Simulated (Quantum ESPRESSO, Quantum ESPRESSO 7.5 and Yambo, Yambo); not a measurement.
# A GW chain in Yambo: MoSe2 (2H monolayer)

Wanted: ground state, empty states, screening and self-energy for MoSe2 (2H monolayer).

Main program and level: Quantum ESPRESSO 7.5 and Yambo 5.3.0; PBE and many-body steps on it, plane waves.

**Experimental background.**

- Gap 1.643 eV: optical gap, A:1s exciton energy at zero field; optical transmission; 4 K; monolayer (exfoliated monolayer encapsulated in hBN) (“Revealing exciton masses and dielectric properties of monolayer semiconductors with high magnetic fields”, 2019, pmc:6744484).

- Gap 1.59 eV: optical gap, A-exciton transition energy from PL; photoluminescence; 77 K; monolayer (mechanically exfoliated monolayer) on SiO2/Si (“Lifetime of Excitons in Janus Monolayer MoSSe Prepared from Exfoliated MoSe2”, 2021, arxiv:2112.11211).

- Gap 2.15 ± 0.06 eV: direct quasiparticle gap, K-K; scanning tunneling spectroscopy; 77 K; monolayer (MBE-grown single layer on graphite) on HOPG graphite (“Probing critical point energies of transition metal dichalcogenides: surprising indirect gap of single layer SL-WSe2”, 2014, arxiv:1412.8487).

- Gap 2.25 ± 0.05 eV: electronic gap from STS (direct at K); may be an upper bound; STS dI/dV band-edge fitting; monolayer on HOPG (“Molecular-beam epitaxy of monolayer and bilayer WSe2: A scanning tunneling microscopy/spectroscopy study and deduction of exciton binding energy”, 2015, arxiv:1506.04460).

- Gap 2.06 eV: single-particle (transport) gap; ionic liquid gated transistor threshold voltages; monolayer (exfoliated monolayer on SiO2/Si under ionic liquid) (“Semiconducting van der Waals Interfaces as Artificial Semiconductors”, 2018, arxiv:1807.08282).

This is a selection; 31 further reports are not listed.

Report form: the programs' logs are mostly left out.

### Step 1. The structure

The cell holds 3 atoms: 1 Mo and 2 Se. Its edges and angles: a = 3.676 Å, b = 3.676 Å, c = 16.000 Å, α = 90.0°, β = 90.0°, γ = 120.0°. It derives from  ([{'formula': 'MoSe2', 'spacegroup': 194, 'source': 'prototype of the bulk crystal'}]). Vacuum lies along c.

The start is a generated structure, not a measured one.

### Step 2. Relaxation

This step: Quantum ESPRESSO 7.5; DFT, PBE, plane waves, norm-conserving pseudopotentials.

A relaxation at this level of theory: leftover forces would pass straight into the levels.

Input file pw.in:

```
&control
  calculation = 'vc-relax'
  prefix = 'x'
  outdir = 'o'
  pseudo_dir = 'pseudo'
  forc_conv_thr = 4e-4
  nstep = 60
/
&system
  ibrav = 0
  nat = 3
  ntyp = 2
  ecutwfc = 98.89999999999999
  nbnd = 28
  force_symmorphic = .true.
  occupations = 'smearing'
  smearing = 'fd'
  degauss = 0.002
/
&electrons
  conv_thr = 1e-9
  electron_maxstep = 80
  mixing_beta = 0.5
/
&ions
/
&cell
  press_conv_thr = 0.3
  cell_dofree = '2Dxy'
/
ATOMIC_SPECIES
  Mo 95.95 Mo.upf
  Se 78.971 Se.upf
CELL_PARAMETERS angstrom
  3.6756886100 -0.0000000000 0.0000000000
  -1.8378443050 3.1832397127 0.0000000000
  0.0000000000 0.0000000000 16.0000000000
ATOMIC_POSITIONS crystal
  Mo 0.3333333333 0.6666666667 0.5000000000
  Se 0.6666666667 0.3333333333 0.6121519162
  Se 0.6666666667 0.3333333333 0.3878480838
K_POINTS automatic
  9 9 1 0 0 0
```

The run is started by

```sh
$ OMP_NUM_THREADS=1 mpirun -n 8 pw.x -nk 8 -in pw.in > pw.out
```

Wall time 3.3 min (8 MPI ranks of Arm Neoverse V2, shared host); peak memory 1.5 GiB; 26 min of CPU time.

The steps of the relaxation:

```csv
step,energy less that of the first step (eV),largest force (eV/Å),volume (Å³)
1,0.0000,2.4828,187.21
2,-0.4429,1.9834,182.46
3,-0.8382,1.3021,176.98
4,-1.1798,0.1155,168.91
5,-1.2619,0.9012,161.71
6,-1.2921,0.6838,160.86
7,-1.3189,0.5473,159.33
8,-1.3478,0.3679,157.04
9,-1.3692,0.0953,153.65
10,-1.3703,0.0050,152.84
11,-1.3696,0.0047,152.84
```

```csv
cell as run,before,after,change
a (Å),3.676,3.321,-9.6 %
b (Å),3.676,3.321,-9.6 %
```

The atoms that moved most (Å, along periodic axes as changes of fractional coordinates times the final cell, across vacuum about the mean position):

```csv
atom,dx,dy,dz,length
Se2,0.000,0.000,-0.125,0.125
Se3,0.000,0.000,0.125,0.125
```

The relaxed structure:

```
Mo Se
1.0
     3.32117    0.00000    0.00000
    -1.66059    2.87622    0.00000
     0.00000    0.00000   16.00000
Mo Se
1 2
Cartesian
  0.0000 1.9175 8.0000
  1.6606 0.9587 9.6691
  1.6606 0.9587 6.3309
```

### Step 3. Ground state

The ground-state density comes first.

Input file pw.in:

```
&control
  calculation = 'scf'
  prefix = 'x'
  outdir = 'o'
  pseudo_dir = 'pseudo'
  tprnfor = .true.
  tstress = .true.
/
&system
  ibrav = 0
  nat = 3
  ntyp = 2
  ecutwfc = 104.0
  nbnd = 36
  force_symmorphic = .true.
/
&electrons
  conv_thr = 1e-10
  electron_maxstep = 80
  mixing_beta = 0.5
/
ATOMIC_SPECIES
  Mo 95.95 Mo.upf
  Se 78.971 Se.upf
CELL_PARAMETERS angstrom
  3.3211704779 0.0000000000 0.0000000000
  -1.6605852390 2.8762180041 0.0000000000
  0.0000000000 0.0000000000 16.0000000000
ATOMIC_POSITIONS crystal
  Mo 0.3333333333 0.6666666667 0.5000000000
  Se 0.6666666667 0.3333333333 0.6043208379
  Se 0.6666666667 0.3333333333 0.3956791621
K_POINTS automatic
  12 12 1 0 0 0
```

The job ended after 43 s (8 MPI ranks; peak memory 1.5 GiB; 5.7 min of CPU time).

This step gave:

- total energy: -20323.6033 eV
- gap: 1.446 eV
- k of the valence top: 0.3333, 0.3333, 0
- k of the conduction bottom: 0.3333, 0.3333, 0
- least direct gap: 1.446 eV
- pressure: 0.04200 GPa

The gap is direct, at (0.333, 0.333, 0.000).

With these pseudopotential files and this cutoff the stress is not reliable, so the pressure is no result.

### Step 4. Bands along the symmetry lines

The cheap functional maps the bands first; the places of the edges decide which points the dearer methods must see.

Input file pw.in:

```
&control
  calculation = 'bands'
  prefix = 'x'
  outdir = 'o'
  pseudo_dir = 'pseudo'
/
&system
  ibrav = 0
  nat = 3
  ntyp = 2
  ecutwfc = 104.0
  nbnd = 37
  force_symmorphic = .true.
/
&electrons
  conv_thr = 1e-9
  electron_maxstep = 80
  diago_full_acc = .true.
  diago_thr_init = 5e-6
/
ATOMIC_SPECIES
  Mo 95.95 Mo.upf
  Se 78.971 Se.upf
CELL_PARAMETERS angstrom
  3.3211704779 0.0000000000 0.0000000000
  -1.6605852390 2.8762180041 0.0000000000
  0.0000000000 0.0000000000 16.0000000000
ATOMIC_POSITIONS crystal
  Mo 0.3333333333 0.6666666667 0.5000000000
  Se 0.6666666667 0.3333333333 0.6043208379
  Se 0.6666666667 0.3333333333 0.3956791621
K_POINTS crystal
  25
  0.00000000 0.00000000 0.00000000 1
  0.06250000 0.00000000 0.00000000 1
  0.12500000 0.00000000 0.00000000 1
  0.18750000 0.00000000 0.00000000 1
  0.25000000 0.00000000 0.00000000 1
  0.31250000 0.00000000 0.00000000 1
  0.37500000 0.00000000 0.00000000 1
  0.43750000 0.00000000 0.00000000 1
  0.50000000 0.00000000 0.00000000 1
  0.47916667 0.04166667 0.00000000 1
  0.45833333 0.08333333 0.00000000 1
  0.43750000 0.12500000 0.00000000 1
  0.41666666 0.16666666 0.00000000 1
  0.39583333 0.20833333 0.00000000 1
  0.37500000 0.25000000 0.00000000 1
  0.35416666 0.29166666 0.00000000 1
  0.33333333 0.33333333 0.00000000 1
  0.29166666 0.29166666 0.00000000 1
  0.25000000 0.25000000 0.00000000 1
  0.20833333 0.20833333 0.00000000 1
  0.16666666 0.16666666 0.00000000 1
  0.12500000 0.12500000 0.00000000 1
  0.08333333 0.08333333 0.00000000 1
  0.04166667 0.04166667 0.00000000 1
  0.00000000 0.00000000 0.00000000 1
```

It took 11 s on 8 MPI ranks; peak memory 1.2 GiB; 87 s of CPU time.

This step gave:

```
gap                        : 1.446 eV
k of the valence top       : 0.3333, 0.3333, 0
k of the conduction bottom : 0.3333, 0.3333, 0
least direct gap           : 1.446 eV
```

The gap is 1.446 eV, as in the run before at this level.

Electronic bands along the path, in eV, zero at the top of the highest filled band:

```csv
point,band 28,band 29,band 30,band 31,band 32,band 33,band 34,band 35
Γ,-1.82,-1.16,-1.16,-0.25,2.82,2.82,3.05,3.05
halfway,-2.08,-1.41,-1.34,-0.78,1.82,2.22,2.51,3.60
M,-2.74,-1.87,-0.69,-0.68,1.86,2.28,3.51,3.99
halfway,-2.95,-2.27,-1.89,-0.25,1.80,2.55,3.05,3.94
K,-3.39,-2.91,-2.11,0.00,1.45,2.58,3.04,4.32
halfway,-2.89,-1.71,-1.01,-0.72,1.62,2.17,2.28,3.82
Γ,-1.82,-1.16,-1.16,-0.25,2.82,2.82,3.05,3.05
```

### Step 5. Empty states on the mesh, 6×6×1 mesh, 88 bands

The sums over transitions need many empty states on a uniform mesh; this step solves for them.

Input file pw.in:

```
&control
  calculation = 'nscf'
  prefix = 'x'
  outdir = 'o'
  pseudo_dir = 'pseudo'
/
&system
  ibrav = 0
  nat = 3
  ntyp = 2
  ecutwfc = 104.0
  nbnd = 88
  force_symmorphic = .true.
/
&electrons
  conv_thr = 1e-9
  electron_maxstep = 80
  diago_full_acc = .true.
  diago_thr_init = 5e-6
/
ATOMIC_SPECIES
  Mo 95.95 Mo.upf
  Se 78.971 Se.upf
CELL_PARAMETERS angstrom
  3.3211704779 0.0000000000 0.0000000000
  -1.6605852390 2.8762180041 0.0000000000
  0.0000000000 0.0000000000 16.0000000000
ATOMIC_POSITIONS crystal
  Mo 0.3333333333 0.6666666667 0.5000000000
  Se 0.6666666667 0.3333333333 0.6043208379
  Se 0.6666666667 0.3333333333 0.3956791621
K_POINTS automatic
  6 6 1 0 0 0
```

The run is started by

```sh
$ OMP_NUM_THREADS=1 mpirun -n 8 pw.x -nk 4 -in pw.in > pw.out
```

The job ended after 15 s (8 MPI ranks; peak memory 1.1 GiB; 1.9 min of CPU time).

Numbers from this step:

```
gap                                                           : 1.446 eV
k of the valence top                                          : 0.3333, 0.3333, 0
k of the conduction bottom                                    : 0.3333, 0.3333, 0
least direct gap                                              : 1.446 eV
k points computed                                             : 7
lowest point of the top converged band, above the valence top : 26.97 eV
```

On this mesh the gap is 1.446 eV.

### Step 6. Conversion and set-up

This step: Yambo 5.3.0; conversion and set-up on PBE, plane waves, norm-conserving pseudopotentials.

The states are converted to the many-body program's format and the q mesh is built.

The run is started by

```sh
$ (cd o/x.save; p2y > p2y.log; mv SAVE ../..); yambo > setup.log
```

### Step 7. Screening and self-energy, 6×6×1 mesh, 88 bands, screening to 95.2 eV

G0W0 replaces the xc potential by the self-energy, built once from these orbitals. Only a window of levels is corrected, while the sums run over the empty bands that the input names.

This step: G0W0 on PBE, plane waves, norm-conserving pseudopotentials.

Input file gw1.in:

```
HF_and_locXC
gw0
dyson
ppa
em1d
rim_cut
rim_w
RandQpts= 3000000
RandGvec= 100 RL
CUTGeo= "slab z"
RandGvecW= 9 RL
EXXRLvcs= 104 Ry
VXCRLvcs= 416 Ry
Chimod= "HARTREE"
% BndsRnXp
 1 | 88 |
%
NGsBlkXp= 7 Ry
% LongDrXp
 1 | 1 | 0 |
%
% GbndRnge
 1 | 88 |
%
DysSolver= "n"
ExtendOut
PPAPntXp= 27.21138 eV
% QPkrange
 7 | 7 | 30 | 33 |
 1 | 1 | 30 | 33 |
%
```

The run is started by

```sh
$ OMP_NUM_THREADS=2 mpirun -n 4 yambo -F gw1.in -J gw1 -C gw1 > gw1.log
```

Numbers from this step:

```
G0W0 gap on the points computed              : 2.251 eV
starting gap on the mesh                     : 1.446 eV
k of the valence top                         : 0.3333, 0.3333, 0
k of the conduction bottom                   : 0.3333, 0.3333, 0
least direct G0W0 gap on the computed points : 2.251 eV
Z at the valence top                         : 0.7327
Z at the conduction bottom                   : 0.7266
```

The gap on the mesh goes from 1.45 eV to 2.25 eV, a correction of +0.81 eV.

Limits: finite bands, cutoff and mesh; no spin-orbit coupling. v1 is the top filled band, c1 the lowest empty one. The levels before and after the correction (eV, zero at the valence-band top of each column):

```csv
,conduction bottom,valence top
Kohn-Sham,1.45,0.00
G0W0,2.25,0.00
```

```csv
,level,energy (eV)
Kohn-Sham,(0.333 0.333 0) v2,-2.108
Kohn-Sham,(0.333 0.333 0) v1,0.000
Kohn-Sham,(0.333 0.333 0) c1,1.446
Kohn-Sham,(0.333 0.333 0) c2,2.582
G0W0,(0.333 0.333 0) v2,-2.544
G0W0,(0.333 0.333 0) v1,0.000
G0W0,(0.333 0.333 0) c1,2.251
G0W0,(0.333 0.333 0) c2,3.311
```

### Step 8. Where the time went

Times are wall times on the hardware named with each run, good to a factor of about two.

```csv
step,time,memory (GiB)
relaxation,3.3 min,1.5
ground state,43 s,1.5
bands along the symmetry lines,11 s,1.2
empty states on the mesh,15 s,1.1
```

### Step 9. Results

```json
{
  "PBE gap": "1.45 eV, direct",
  "G0W0 gap on the mesh": "2.25 eV",
  "GW settings": "6×6×1 mesh, 88 bands, screening to 95.2 eV, Godby-Needs plasmon pole",
  "known limits": "not at the basis limit; no spin-orbit coupling"
}
```

What this shows: G0W0 moves the gap on the mesh from 1.45 eV to 2.25 eV (+0.81 eV), with Z of 0.73 and 0.73 at the edges. Only 2 of the mesh's irreducible points were corrected, so a valley elsewhere could overtake. The dearest step here is «relaxation». Against experiment, by G0W0@PBE: the direct gap of 2.25 eV lies +0.61 eV from the measured 1.643 eV (exciton, 4 K, encapsulated, 2019); the direct gap of 2.25 eV lies +0.66 eV from the measured 1.59 eV (exciton, 77 K, on SiO2/Si, 2021); the direct gap of 2.25 eV lies +0.10 eV from the measured 2.15 ± 0.06 eV (electronic, 77 K, on HOPG graphite, 2014); the direct gap of 2.25 eV lies +0.001 eV from the measured 2.25 ± 0.05 eV (electronic, on HOPG, upper bound, 2015); the gap of 2.25 eV lies +0.19 eV from the measured 2.06 eV (transport, 2018). An exciton line or allowed optical edge lies below the quasiparticle gap by the binding energy; a forbidden edge can push the onset above it. The computed sheet is free-standing; a substrate or cover screens it further and lowers both gap and binding, while the exciton line moves little. The calculation has static nuclei and no excitons; a measured gap holds zero-point and thermal motion, which mostly lowers it. Bands and cutoff are finite, so the gap is not at the basis limit. The miss can reach some tenths of an eV and take either sign; the mesh is an error of its own. In the G0W0 run levels were corrected at 2 k points alone, so a gap called «on the mesh» is the least over those, and an edge elsewhere would be missed. The many-body steps are scalar-relativistic: spin-orbit coupling is not in them.

[Paths, hosts, dates, memory and timing lines, banners, echoed tables and standing remarks are left out of the program output.]

[Logs are printed without paths, hosts, clocks, repeated set-up lines and the standing remarks that a program may print on its own settings, such as how far it seeks lower states.]

[Runs of the session that timed out or met a known fault of the program may be left out.]

[Hosts, paths, dates, database ids (printed as entryN), source tags and the programs' standing remarks are cut or masked in the printed files.]
